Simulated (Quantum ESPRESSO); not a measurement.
# Sr2NiWO6: which magnetic order is lowest, part 3 of 3

Does Sr2NiWO6 prefer parallel or opposed moments?

Quantum ESPRESSO 7.5; PBE with U = 6 eV on Ni d (ortho-atomic projectors); plane waves with GBRV 1.5 PBE potentials, no spin-orbit coupling.

So far, absolute magnetization (μB): step 2 (start 1: ferro +) 2.06.

## (4) Start 3: antiferro q=(0,1/2,0) +−

This order needs a doubled cell of 20 atoms.

Input file pw.in:

```
&CONTROL
  calculation = 'scf'
  prefix = 'pwscf'
  outdir = './tmp'
  pseudo_dir = './pseudo'
  disk_io = 'nowf'
  tprnfor = .true.
  tstress = .true.
/
&SYSTEM
  ibrav = 0
  celldm(1) = 8
  nat = 20
  ntyp = 5
  ecutwfc = 40
  ecutrho = 280
  nbnd = 111
  occupations = 'smearing'
  smearing = 'fd'
  degauss = 0.00734986
  nspin = 2
  starting_magnetization(1) = 0
  starting_magnetization(2) = 0.1111
  starting_magnetization(3) = -0.1111
  starting_magnetization(4) = 0
  starting_magnetization(5) = 0
/
&ELECTRONS
  conv_thr = 4d-08
  electron_maxstep = 150
  mixing_beta = 0.3
/
ATOMIC_SPECIES
Sr     87.6200 sr_pbe_v1.uspp.F.UPF
Ni1    58.6934 ni_pbe_v1.4.uspp.F.UPF
Ni2    58.6934 ni_pbe_v1.4.uspp.F.UPF
W     183.8400 w_pbe_v1.2.uspp.F.UPF
O      15.9990 o_pbe_v1.2.uspp.F.UPF
CELL_PARAMETERS alat
  -0.6563373154474    0.6563373154474    0.9345994872985
   1.3126746308947   -1.3126746308947    1.8691989745970
   0.6563373154474    0.6563373154474   -0.9345994872985
ATOMIC_POSITIONS crystal
Sr      0.7500000000    0.1250000000    0.5000000000
Sr      0.7500000000    0.6250000000    0.5000000000
Sr      0.2500000000    0.3750000000    0.5000000000
Sr      0.2500000000    0.8750000000    0.5000000000
Ni1     0.0000000000    0.0000000000    0.0000000000
Ni2     0.0000000000    0.5000000000    0.0000000000
W       0.5000000000    0.2500000000    0.0000000000
W       0.5000000000    0.7500000000    0.0000000000
O       0.2270000000    0.1445000000    0.5160000000
O       0.2270000000    0.6445000000    0.5160000000
O       0.2890000000    0.3865000000    0.0620000000
O       0.2890000000    0.8865000000    0.0620000000
O       0.7730000000    0.3555000000    0.4840000000
O       0.7730000000    0.8555000000    0.4840000000
O       0.7110000000    0.1135000000    0.9380000000
O       0.7110000000    0.6135000000    0.9380000000
O       0.2550000000    0.1275000000    0.0000000000
O       0.2550000000    0.6275000000    0.0000000000
O       0.7450000000    0.3725000000    0.0000000000
O       0.7450000000    0.8725000000    0.0000000000
K_POINTS automatic
6 3 6 0 0 0
HUBBARD {ortho-atomic}
U Ni1-3d 6.0000
U Ni2-3d 6.0000
```

Run with:

```console
> OMP_NUM_THREADS=1 mpirun -n 8 pw.x -nk 8 -in pw.in > pw.out
```

Output:

```text
     [... lines left out ...]
Program PWSCF v.7.5 starts
     [... lines left out ...]
     number of atoms/cell      =           20
     [... lines left out ...]
     number of electrons       =       176.00
     number of Kohn-Sham states=          111
     kinetic-energy cutoff     =      40.0000  Ry
     charge density cutoff     =     280.0000  Ry
     scf convergence threshold =      4.0E-08
     [... lines left out ...]
      2 Sym. Ops., with inversion, found
     [... lines left out ...]
     number of k points=    56  Fermi-Dirac smearing, width (Ry)=  0.0073
     [... lines left out ...]
     iteration # 14     ecut=    40.00 Ry     beta= 0.30
     [... lines left out ...]
     Magnetic moment per site  (integrated on atomic sphere of radius R)
     atom   1 (R=0.256)  charge=  7.3692  magn= -0.0003
     atom   2 (R=0.256)  charge=  7.3692  magn=  0.0003
     atom   3 (R=0.256)  charge=  7.3692  magn=  0.0003
     atom   4 (R=0.256)  charge=  7.3692  magn= -0.0003
     atom   5 (R=0.197)  charge= 15.4450  magn=  1.7148
     atom   6 (R=0.197)  charge= 15.4450  magn= -1.7148
     atom   7 (R=0.187)  charge=  8.3359  magn= -0.0000
     atom   8 (R=0.187)  charge=  8.3359  magn= -0.0000
     atom   9 (R=0.187)  charge=  5.3404  magn=  0.0280
     atom  10 (R=0.187)  charge=  5.3404  magn= -0.0280
     atom  11 (R=0.187)  charge=  5.3404  magn= -0.0260
     atom  12 (R=0.187)  charge=  5.3404  magn=  0.0260
     atom  13 (R=0.187)  charge=  5.3404  magn= -0.0280
     atom  14 (R=0.187)  charge=  5.3404  magn=  0.0280
     atom  15 (R=0.187)  charge=  5.3404  magn=  0.0260
     atom  16 (R=0.187)  charge=  5.3404  magn= -0.0260
     atom  17 (R=0.187)  charge=  5.3306  magn=  0.0266
     atom  18 (R=0.187)  charge=  5.3306  magn= -0.0266
     atom  19 (R=0.187)  charge=  5.3306  magn= -0.0266
     atom  20 (R=0.187)  charge=  5.3306  magn=  0.0266
     [... lines left out ...]
     Tr[ns(  5)] (up, down, total) =   4.96534  3.22120  8.18653
     [... lines left out ...]
     Tr[ns(  6)] (up, down, total) =   3.22120  4.96534  8.18653
     [... lines left out ...]
     the Fermi energy is    11.8741 ev
!    total energy              =   -1674.44489337 Ry
     estimated scf accuracy    <       0.00000003 Ry
     smearing contrib. (-TS)   =      -0.00000003 Ry
     [... lines left out ...]
     total magnetization       =     0.00 Bohr mag/cell
     absolute magnetization    =     4.03 Bohr mag/cell
     convergence has been achieved in  14 iterations
     [... lines left out ...]
     Total force =     0.044703     Total SCF correction =     0.000036
     [... lines left out ...]
          total   stress  (Ry/bohr**3)                   (kbar)     P=       49.93
     [... lines left out ...]
```

Elapsed: 14 min, on 8 MPI ranks of Intel Xeon at 2.70GHz, shared host; peak memory 4.4 GiB.

Spin moment in the atom's sphere by atom:

```
atom  spin moment in the atom's sphere (μB)
 Sr1                                   0.00
 Sr2                                   0.00
 Sr3                                   0.00
 Sr4                                   0.00
 Ni5                                   1.71
 Ni6                                  -1.71
  W7                                   0.00
  W8                                   0.00
  O9                                   0.03
 O10                                  -0.03
 O11                                  -0.03
 O12                                   0.03
 O13                                  -0.03
 O14                                   0.03
 O15                                   0.03
 O16                                  -0.03
 O17                                   0.03
 O18                                  -0.03
 O19                                  -0.03
 O20                                   0.03
```

Numbers from this step:

```yaml
smearing_term_ts: 4.49e-7 eV
pressure: 4.993 GPa
magnetization: 0 μB
absolute_magnetization: 4.028 μB
final_state: antiferromagnetic
```

## (5) Run 4, typed as antiferro q=(1/2,1/2,1/2) +−

The cell is doubled to 20 atoms to hold this order.

Input file pw.in:

```
&CONTROL
  calculation = 'scf'
  prefix = 'pwscf'
  outdir = './tmp'
  pseudo_dir = './pseudo'
  disk_io = 'nowf'
  tprnfor = .true.
  tstress = .true.
/
&SYSTEM
  ibrav = 0
  celldm(1) = 8
  nat = 20
  ntyp = 5
  ecutwfc = 40
  ecutrho = 280
  nbnd = 111
  occupations = 'smearing'
  smearing = 'fd'
  degauss = 0.00734986
  nspin = 2
  starting_magnetization(1) = 0
  starting_magnetization(2) = 0.1111
  starting_magnetization(3) = -0.1111
  starting_magnetization(4) = 0
  starting_magnetization(5) = 0
/
&ELECTRONS
  conv_thr = 4d-08
  electron_maxstep = 150
  mixing_beta = 0.3
/
ATOMIC_SPECIES
Sr     87.6200 sr_pbe_v1.uspp.F.UPF
Ni1    58.6934 ni_pbe_v1.4.uspp.F.UPF
Ni2    58.6934 ni_pbe_v1.4.uspp.F.UPF
W     183.8400 w_pbe_v1.2.uspp.F.UPF
O      15.9990 o_pbe_v1.2.uspp.F.UPF
CELL_PARAMETERS alat
  -1.3126746308947    1.3126746308947    1.8691989745970
   0.0000000000000    0.0000000000000    1.8691989745970
   0.0000000000000    1.3126746308947    0.0000000000000
ATOMIC_POSITIONS crystal
Sr      0.0000000000    0.2500000000    0.5000000000
Sr      0.5000000000    0.2500000000    0.5000000000
Sr      0.5000000000    0.7500000000    0.5000000000
Sr      0.0000000000    0.7500000000    0.5000000000
Ni1     0.0000000000    0.0000000000    0.0000000000
Ni2     0.5000000000    0.0000000000    0.0000000000
W       0.0000000000    0.5000000000    0.0000000000
W       0.5000000000    0.5000000000    0.0000000000
O       0.7110000000    0.2890000000    0.5160000000
O       0.2110000000    0.2890000000    0.5160000000
O       0.7270000000    0.7730000000    0.0620000000
O       0.2270000000    0.7730000000    0.0620000000
O       0.7890000000    0.7110000000    0.4840000000
O       0.2890000000    0.7110000000    0.4840000000
O       0.7730000000    0.2270000000    0.9380000000
O       0.2730000000    0.2270000000    0.9380000000
O       0.0000000000    0.2550000000    0.0000000000
O       0.5000000000    0.2550000000    0.0000000000
O       0.0000000000    0.7450000000    0.0000000000
O       0.5000000000    0.7450000000    0.0000000000
K_POINTS automatic
3 6 6 0 0 0
HUBBARD {ortho-atomic}
U Ni1-3d 6.0000
U Ni2-3d 6.0000
```

Output:

```text
     [... lines left out ...]
Program PWSCF v.7.5 starts
     [... lines left out ...]
     number of atoms/cell      =           20
     [... lines left out ...]
     number of electrons       =       176.00
     number of Kohn-Sham states=          111
     kinetic-energy cutoff     =      40.0000  Ry
     charge density cutoff     =     280.0000  Ry
     scf convergence threshold =      4.0E-08
     [... lines left out ...]
      8 Sym. Ops., with inversion, found
     [... lines left out ...]
     number of k points=    22  Fermi-Dirac smearing, width (Ry)=  0.0073
     [... lines left out ...]
     iteration # 12     ecut=    40.00 Ry     beta= 0.30
     [... lines left out ...]
     Magnetic moment per site  (integrated on atomic sphere of radius R)
     atom   1 (R=0.256)  charge=  7.3689  magn= -0.0000
     atom   2 (R=0.256)  charge=  7.3689  magn= -0.0000
     atom   3 (R=0.256)  charge=  7.3689  magn= -0.0000
     atom   4 (R=0.256)  charge=  7.3689  magn= -0.0000
     atom   5 (R=0.197)  charge= 15.4442  magn=  1.7223
     atom   6 (R=0.197)  charge= 15.4442  magn= -1.7223
     atom   7 (R=0.187)  charge=  8.3343  magn= -0.0063
     atom   8 (R=0.187)  charge=  8.3343  magn=  0.0063
     atom   9 (R=0.187)  charge=  5.3411  magn=  0.0349
     atom  10 (R=0.187)  charge=  5.3411  magn= -0.0349
     atom  11 (R=0.187)  charge=  5.3409  magn= -0.0349
     atom  12 (R=0.187)  charge=  5.3409  magn=  0.0349
     atom  13 (R=0.187)  charge=  5.3411  magn= -0.0349
     atom  14 (R=0.187)  charge=  5.3411  magn=  0.0349
     atom  15 (R=0.187)  charge=  5.3409  magn=  0.0349
     atom  16 (R=0.187)  charge=  5.3409  magn= -0.0349
     atom  17 (R=0.187)  charge=  5.3310  magn=  0.0357
     atom  18 (R=0.187)  charge=  5.3310  magn= -0.0357
     atom  19 (R=0.187)  charge=  5.3310  magn=  0.0357
     atom  20 (R=0.187)  charge=  5.3310  magn= -0.0357
     [... lines left out ...]
     Tr[ns(  5)] (up, down, total) =   4.96651  3.21598  8.18249
     [... lines left out ...]
     Tr[ns(  6)] (up, down, total) =   3.21598  4.96651  8.18249
     [... lines left out ...]
     the Fermi energy is    11.9790 ev
!    total energy              =   -1674.44302782 Ry
     estimated scf accuracy    <       0.00000002 Ry
     smearing contrib. (-TS)   =      -0.00000009 Ry
     [... lines left out ...]
     total magnetization       =    -0.00 Bohr mag/cell
     absolute magnetization    =     4.13 Bohr mag/cell
     convergence has been achieved in  12 iterations
     [... lines left out ...]
     Total force =     0.045521     Total SCF correction =     0.000086
     [... lines left out ...]
          total   stress  (Ry/bohr**3)                   (kbar)     P=       50.32
     [... lines left out ...]
```

Wall time 6.7 min (8 MPI ranks); peak memory 3.6 GiB.

This step gave:

- smearing term TS: 1.20e-6 eV
- pressure: 5.032 GPa
- magnetization: 0 μB
- absolute magnetization: 4.13 μB
- final state: antiferromagnetic
- largest moment: 1.722 μB

## (6) The states side by side

An order is kept where moments of 0.15 μB or more survive with the typed signs; meshes match where a doubled cell samples the same k points as the first cell.

Orders:

```
                       start        final state  typed order kept  energy over the lowest (meV a seeded atom)  largest site moment (μB)  net moment (μB a cell of the first run)  mesh matched  CPU time (s)
                     ferro +      ferromagnetic               yes                                       13.47                     1.722                                        2           yes         994.1
    antiferro q=(0,0,1/2) +-  antiferromagnetic               yes                                       12.45                     1.722                                        0           yes          3877
    antiferro q=(0,1/2,0) +-  antiferromagnetic               yes                                           0                     1.715                                        0           yes          6623
antiferro q=(1/2,1/2,1/2) +-  antiferromagnetic               yes                                       12.69                     1.722                                        0           yes          3211
```

## (7) Occupations of the corrected shells in the lowest state

Occupations of the Hubbard shells:

```
block  type  shell  spin  electrons             occupation numbers
    5   Ni1     3d    up      4.965  0.992 0.992 0.992 0.994 0.995
    5   Ni1     3d  down      3.221  0.129 0.134 0.986 0.986 0.987
    6   Ni2     3d    up      3.221  0.129 0.134 0.986 0.986 0.987
    6   Ni2     3d  down      4.965  0.992 0.992 0.992 0.994 0.995
```

## (8) Summary of results

- lowest state found: antiferromagnetic (from antiferro q=(0,1/2,0) +-)
- largest site moment: 1.71 μB
- next state with moments: antiferromagnetic, 12.5 meV a seeded atom higher

**Reading.** Only these 4 starts were compared; other wavevectors, canted and longer-period orders were not. A computed site moment is spin alone and hangs on the region that is counted: the program's spheres do not touch and miss the tail of the moment. Measured moments hold any orbital part as well, and belong to the order of the sample, which need not be the order of this run. Energies are free energies at an electronic temperature of 1160 K, which lowers moments and differences where the moments are itinerant.

Calculation against experiment:

```
        quantity  measured  in the sphere  projected shell
moment (Ni) (μB)       1.9  1.71 (-9.7 %)    1.74 (-8.2 %)
```

Measured values from arxiv:2303.14370 (2023).

**Verdict.** For the moment, of the levels listed nearest comes projected shell (-8.2 %) and farthest in the sphere (-9.7 %). No cell relaxation is part of this session.

[Logs and program files are shortened in this print: banners, set-up blocks, solver, clock and traceback lines can be left out without a mark of their own.]

[Logs are printed without paths, hosts, clocks, repeated set-up lines and the standing remarks that a program may print on its own settings, such as how far it seeks lower states.]

[Hosts, paths, dates, database ids (printed as entryN), source tags and the programs' standing remarks are cut or masked in the printed files.]

[Where a cell is said to come from a database of computed structures, the database is the Materials Project.]
